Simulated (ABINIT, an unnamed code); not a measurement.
# LiGeN (P6_3mc): one start, several treatments of the self-energy, part 2 of 2

Wanted: the gap of LiGeN (P6_3mc) under several approximations, with cost.

ABINIT 10.8.3; PBE and many-body steps on it, plane waves. Known limits of the many-body steps: not at the basis limit; exchange with frozen shells missing; no spin-orbit coupling; coarse k mesh.

So far. Step 5 (G0W0, von der Linden-Horsch plasmon pole): Against G0W0 in ABINIT (3×3×1 mesh, 71 bands, screening to 114.3 eV, Godby-Needs plasmon pole), the gap moves by +0.033 eV. Step 6 (G0W0, Hybertsen-Louie plasmon pole): Against G0W0 in ABINIT (3×3×1 mesh, 71 bands, screening to 114.3 eV, Godby-Needs plasmon pole), the gap moves by +0.073 eV.

## Step 7: One-shot COHSEX

This step: one-shot COHSEX on PBE, plane waves, norm-conserving pseudopotentials.

Input file run.abi:

```
acell 3*1.0 Angstrom
rprim 
  3.012408535488 -0.000000000022 0.000000000000
  -1.506204267725 2.608822318321 0.000000000000
  0.000000000000 0.000000000000 9.419459000000
ntypat 3
znucl 3 32 7
natom 6
typat 1 1 2 2 3 3
xred 
  0.666666666667 0.333333333333 0.743392000000
  0.333333333333 0.666666666667 0.243392000000
  -0.000000000000 -0.000000000000 0.498023000000
  -0.000000000000 -0.000000000000 0.998023000000
  0.333333333333 0.666666666667 0.603223000000
  0.666666666667 0.333333333333 0.103223000000
pp_dirpath "pseudos"
pseudos "Li.upf, Ge.upf, N.upf"
ecut 36
ngkpt 3 3 1
nshiftk 1
shiftk 0 0 0
kptopt 1
chksymbreak 0
istwfk *1
occopt 1
irdwfk 1
optdriver 4
nband 71
gwcalctyp 7
ecutsigx 36
symsigma 1
nkptgw 2
kptgw 
  0.3333333333 0.3333333333 0.0000000000
  0.0000000000 0.0000000000 0.0000000000
bdgw 
  21 24
  18 24
ecuteps 4.2
irdscr 1
indata_prefix "in"
outdata_prefix "out"
tmpdata_prefix "tmp"
```

Run with:

```sh
OMP_NUM_THREADS=1 mpirun -n 4 abinit run.abi > log
```

Numbers of over 12 decimals in the logs are rounded to 6 here.

Log:

```text
.Version 10.8.3 of ABINIT. v10.8.2 released Aug 2026.

 Symmetries : space group P6_3 m c (#186); Bravais hP (primitive hexag.)
[... echo of the input left out ...]
== DATASET  1 ==================================================================
-   mpi_nproc: 4, omp_nthreads: 1 (-1 if OMP is not activated)

--- !DatasetInfo
iteration_state: {dtset: 1, }
dimensions: {natom: 6, nkpt: 3, mband: 71, nsppol: 1, nspinor: 1, nspden: 1, mpw: 5227, }
cutoff_energies: {ecut:  36.0, pawecutdg:  -1.0, }
[...]
Band     E0 <VxcDFT>   SigX SigC(E0)      Z dSigC/dE  Sig(E)    E-E0       E
[...]
23   6.507 -12.738  -8.133  -5.413   1.000   0.000 -13.546  -0.808   5.699
       24   7.465 -13.785  -8.696  -5.786   1.000   0.000 -14.481  -0.696   6.768

== END DATASET(S) ==============================================================
================================================================================

 -outvars: echo values of variables after computation  --------
           etotal      0.0000000000E+00
            nband          71
             nkpt           3
          spgroup         186
 [... the other variables as echoed above ...]

 Calculation completed.
```

Numbers from this step:

| Quantity | Value |
| --- | --- |
| quasiparticle gap on the points computed | 3.928 eV |
| starting gap on the mesh | 2.611 eV |
| k of the valence top | 0, 0, 0 |
| k of the conduction bottom | 0.3333, 0.3333, 0 |
| least direct quasiparticle gap on the computed points | 4.128 eV |

Against G0W0 in ABINIT (3×3×1 mesh, 71 bands, screening to 114.3 eV, Godby-Needs plasmon pole), the gap moves by +0.639 eV.

## Step 8: One-shot Hartree-Fock

This step: one-shot Hartree-Fock on PBE, plane waves, norm-conserving pseudopotentials.

Edit run.abi of step 7 so:

```diff
@@ -28,4 +28,4 @@
 optdriver 4
-nband 71
-gwcalctyp 7
+nband 26
+gwcalctyp 5
 ecutsigx 36
@@ -39,4 +39,4 @@
   18 24
-ecuteps 4.2
-irdscr 1
+ixc_sigma 40
+fftgw 31
 indata_prefix "in"
```

Log:

```text
.Version 10.8.3 of ABINIT. v10.8.2 released Aug 2026.

 Symmetries : space group P6_3 m c (#186); Bravais hP (primitive hexag.)
[... echo of the input left out ...]
== DATASET  1 ==================================================================
-   mpi_nproc: 4, omp_nthreads: 1 (-1 if OMP is not activated)

--- !DatasetInfo
iteration_state: {dtset: 1, }
dimensions: {natom: 6, nkpt: 3, mband: 26, nsppol: 1, nspinor: 1, nspden: 1, mpw: 5227, }
cutoff_energies: {ecut:  36.0, pawecutdg:  -1.0, }
[...]
Band     E0 <VxcDFT>   SigX SigC(E0)      Z dSigC/dE  Sig(E)    E-E0       E
[...]
23   6.507 -12.738  -8.133   0.000   1.000   0.000  -8.133   4.605  11.112
       24   7.465 -13.785  -8.696   0.000   1.000   0.000  -8.696   5.089  12.554

== END DATASET(S) ==============================================================
================================================================================

 -outvars: echo values of variables after computation  --------
           etotal      0.0000000000E+00
            nband          26
             nkpt           3
          spgroup         186
 [... the other variables as echoed above ...]

 Calculation completed.
```

Numbers from this step:

```
quasiparticle gap on the points computed              : 9.790 eV
starting gap on the mesh                              : 2.611 eV
k of the valence top                                  : 0.3333, 0.3333, 0
k of the conduction bottom                            : 0.3333, 0.3333, 0
least direct quasiparticle gap on the computed points : 9.790 eV
```

Against G0W0 in ABINIT (3×3×1 mesh, 71 bands, screening to 114.3 eV, Godby-Needs plasmon pole), the gap moves by +6.501 eV.

## Step 9: Screening, 3×3×1 mesh, 71 bands, screening to 114.3 eV

This step: RPA screening on PBE, plane waves, norm-conserving pseudopotentials.

Edit run.abi of step 8 so:

```diff
@@ -27,16 +27,14 @@
 irdwfk 1
-optdriver 4
-nband 26
-gwcalctyp 5
-ecutsigx 36
-symsigma 1
-nkptgw 2
-kptgw 
-  0.3333333333 0.3333333333 0.0000000000
-  0.0000000000 0.0000000000 0.0000000000
-bdgw 
-  21 24
-  18 24
-ixc_sigma 40
-fftgw 31
+optdriver 3
+nband 71
+ecuteps 4.2
+inclvkb 2
+awtr 1
+symchi 1
+gwcalctyp 2
+nfreqre 16
+freqremax 40 eV
+nfreqim 8
+spmeth 1
+nomegasf 120
 indata_prefix "in"
```

Log:

```text
.Version 10.8.3 of ABINIT. v10.8.2 released Aug 2026.

 Symmetries : space group P6_3 m c (#186); Bravais hP (primitive hexag.)
[... echo of the input left out ...]
== DATASET  1 ==================================================================
-   mpi_nproc: 4, omp_nthreads: 1 (-1 if OMP is not activated)

--- !DatasetInfo
iteration_state: {dtset: 1, }
dimensions: {natom: 6, nkpt: 3, mband: 71, nsppol: 1, nspinor: 1, nspden: 1, mpw: 5227, }
cutoff_energies: {ecut:  36.0, pawecutdg:  -1.0, }
electrons: {nelect:   4.40000000E+01, charge:   0.00000000E+00, occopt:   1.00000000E+00, tsmear:   1.00000000E-02, }

 SCREENING: Calculation of the susceptibility and dielectric matrices

 Based on a program developped by R.W. Godby, V. Olevano, G. Onida, and L. Reining.
 Incorporated in ABINIT by V. Olevano, G.-M. Rignanese, and M. Torrent.
.Using double precision arithmetic ; gwpc =  8

[... cell and pseudopotentials left out ...]
--------------------------------------------------------------------------------

 ==== K-mesh for the wavefunctions ====
 Number of points in the irreducible wedge :     3
[... list of points left out ...]
 Together with 12 symmetry operations and time-reversal symmetry
 yields     9 points in the full Brillouin Zone.

 ==== Q-mesh for the screening function ====
 Number of points in the irreducible wedge :     3
[... list of points left out ...]
 Together with 12 symmetry operations and time-reversal symmetry
 yields     9 points in the full Brillouin Zone.

 setmesh: FFT mesh size selected  =    18x   18x   72
          total number of points  =        23328

 vcoul_init : cutoff-mode = AUXILIARY_FUNCTION
 q-points for optical limit:   1
     1)      0.000010    0.000020    0.000030

- screening: taking advantage of time-reversal symmetry
- Maximum band index for partially occupied states nbvw = 22
- Remaining bands to be divided among processors   nbcw = 49
- Number of bands treated by each node ~12

 Number of electrons calculated from density =   44.0000; Expected =   44.0000
 average of density, n =  0.088079
 r_s =    1.3943
 omega_plasma =   28.6280 [eV]

 calculating chi0 at frequencies [eV] :
  1    0.000000E+00    0.000000E+00
  2    2.666667E+00    0.000000E+00
  3    5.333333E+00    0.000000E+00
[...]
23    0.000000E+00    7.291061E+01
 24    0.000000E+00    1.026589E+02

--------------------------------------------------------------------------------
  q-point number  1        q = ( 0.000000, 0.000000, 0.000000) [r.l.u.]
--------------------------------------------------------------------------------
[... chi0 elements left out ...]
  [... further frequencies ...]

 No. of calculated frequencies >  15, stop printing
 For q-point:  0.000010 0.000020 0.000030
  dielectric constant =  12.1863
  dielectric constant without local fields =  13.7873

  Average fulfillment of the sum rule on Im[epsilon] for q-point    1 :     43.45  [%]
[... wings left out ...]
  q-point number  2        q = ( 0.333333, 0.000000, 0.000000) [r.l.u.]
--------------------------------------------------------------------------------
[... chi0 elements left out ...]
  [... further frequencies ...]

 No. of calculated frequencies >  15, stop printing
  Average fulfillment of the sum rule on Im[epsilon] for q-point    2 :     41.83  [%]

 [... 1 further q-points ...]
```

This step gave:

```yaml
eps_infinity_with_local_fields_on_this_mesh_along_the_program_s_q_direction: 12.19
the_same_without_local_fields: 13.79
plasma_frequency: 28.63 eV
plane_waves_in_the_screening_matrix: 215
```

## Step 10: G0W0, contour deformation

This step: G0W0 on PBE, plane waves, norm-conserving pseudopotentials.

Edit run.abi of step 9 so:

```diff
@@ -27,14 +27,16 @@
 irdwfk 1
-optdriver 3
+optdriver 4
 nband 71
+gwcalctyp 2
+ecutsigx 36
+symsigma 1
+nkptgw 2
+kptgw 
+  0.3333333333 0.3333333333 0.0000000000
+  0.0000000000 0.0000000000 0.0000000000
+bdgw 
+  21 24
+  18 24
 ecuteps 4.2
-inclvkb 2
-awtr 1
-symchi 1
-gwcalctyp 2
-nfreqre 16
-freqremax 40 eV
-nfreqim 8
-spmeth 1
-nomegasf 120
+irdscr 1
 indata_prefix "in"
```

Log:

```text
.Version 10.8.3 of ABINIT. v10.8.2 released Aug 2026.

 Symmetries : space group P6_3 m c (#186); Bravais hP (primitive hexag.)
[... echo of the input left out ...]
== DATASET  1 ==================================================================
-   mpi_nproc: 4, omp_nthreads: 1 (-1 if OMP is not activated)

--- !DatasetInfo
iteration_state: {dtset: 1, }
dimensions: {natom: 6, nkpt: 3, mband: 71, nsppol: 1, nspinor: 1, nspden: 1, mpw: 5227, }
cutoff_energies: {ecut:  36.0, pawecutdg:  -1.0, }
[...]
Band     E0 <VxcDFT>   SigX SigC(E0)      Z dSigC/dE  Sig(E)    E-E0       E
[...]
24   7.465 -13.785  -8.696  -4.078   0.755  -0.324 -13.021   0.764   8.228
       24   0.000   0.000   0.000  -0.002   0.000   0.000  -0.002  -0.002  -0.002

== END DATASET(S) ==============================================================
================================================================================

 -outvars: echo values of variables after computation  --------
           etotal      0.0000000000E+00
            nband          71
             nkpt           3
          spgroup         186
 [... the other variables as echoed above ...]

 Calculation completed.
```

Numbers from this step:

```
G0W0 gap on the points computed              : 3.294 eV
starting gap on the mesh                     : 2.611 eV
k of the valence top                         : 0, 0, 0
k of the conduction bottom                   : 0.3333, 0.3333, 0
least direct G0W0 gap on the computed points : 3.312 eV
```

Against G0W0 in ABINIT (3×3×1 mesh, 71 bands, screening to 114.3 eV, Godby-Needs plasmon pole), the gap moves by +0.005 eV.

## Step 11: The runs together

```tsv
run	mesh	bands	screening cutoff (eV)	DFT gap (eV)	gap on the mesh (eV)	direct (eV)	ε∞ used
G0W0, Godby-Needs plasmon pole	3×3×1	71	114.3	2.611	3.289	3.304	11.97
G0W0, von der Linden-Horsch plasmon pole	3×3×1	71	114.3	2.611	3.322	3.348	11.97
G0W0, Hybertsen-Louie plasmon pole	3×3×1	71	114.3	2.611	3.362	3.362	11.97
one-shot COHSEX	3×3×1	71	114.3	2.611	3.928	4.128	11.97
one-shot Hartree-Fock	3×3×1	-	-	2.611	9.790	9.790	-
G0W0, contour deformation	3×3×1	71	114.3	2.611	3.294	3.312	12.19
```

## Step 12: Summary of results

- G0W0, Godby-Needs plasmon pole: 3.289 eV
- G0W0, von der Linden-Horsch plasmon pole: 3.322 eV
- G0W0, Hybertsen-Louie plasmon pole: 3.362 eV
- one-shot COHSEX: 3.928 eV
- one-shot Hartree-Fock: 9.790 eV
- G0W0, contour deformation: 3.294 eV
- known limits: not at the basis limit; exchange with frozen shells missing; no spin-orbit coupling; coarse k mesh

G0W0, von der Linden-Horsch plasmon pole: +0.033 eV against G0W0, Godby-Needs plasmon pole. G0W0, Hybertsen-Louie plasmon pole: +0.073 eV against G0W0, Godby-Needs plasmon pole. One-shot COHSEX: +0.639 eV against G0W0, Godby-Needs plasmon pole. One-shot Hartree-Fock: +6.501 eV against G0W0, Godby-Needs plasmon pole. G0W0, contour deformation: +0.005 eV against G0W0, Godby-Needs plasmon pole. Bare exchange alone opens the gap to 9.79 eV; against G0W0, correlation takes back 6.50 eV. Static COHSEX lies above G0W0: it lacks the factor Z and overstates the Coulomb hole of the filled states. Bands and cutoff are finite, so the gap is not at the basis limit. The miss can reach some tenths of an eV and take either sign; the mesh is an error of its own. In the G0W0 runs levels were corrected at 2 k points alone, so a gap called «on the mesh» is the least over those, and an edge elsewhere would be missed. A denser mesh or path gives a starting gap of 1.45 eV: the GW mesh misses a band edge, so its gaps are not the fundamental one. The 3×3×1 mesh is coarse for this cell, which bears on the long-range parts of exchange and screening. The norm-conserving file of at least one element keeps a d shell over frozen s and p shells of the same row. Exchange with those shells is missing from the self-energy, an error of 0.3 to 0.9 eV in cases checked, whose sign depends on which edge lies on those atoms. The many-body steps are scalar-relativistic: spin-orbit coupling is not in them.

[Paths, hosts, dates, memory and timing lines, banners, echoed tables and standing remarks are left out of the program output.]

[Logs are printed without paths, hosts, clocks, repeated set-up lines and the standing remarks that a program may print on its own settings, such as how far it seeks lower states.]

[Runs of the session that timed out or met a known fault of the program may be left out.]

[Hosts, paths, dates, database ids (printed as entryN), source tags and the programs' standing remarks are cut or masked in the printed files.]

[G0W0 gaps are taken among the corrected bands and points alone; a level outside them can change the order at an edge.]

[Where the unnamed code stands beside ABINIT at settings called matched, ABINIT's density can come from a denser mesh and the files from another edition; pairs whose starting gaps differed by over 0.03 eV were left out, so agreement reads better than it is.]
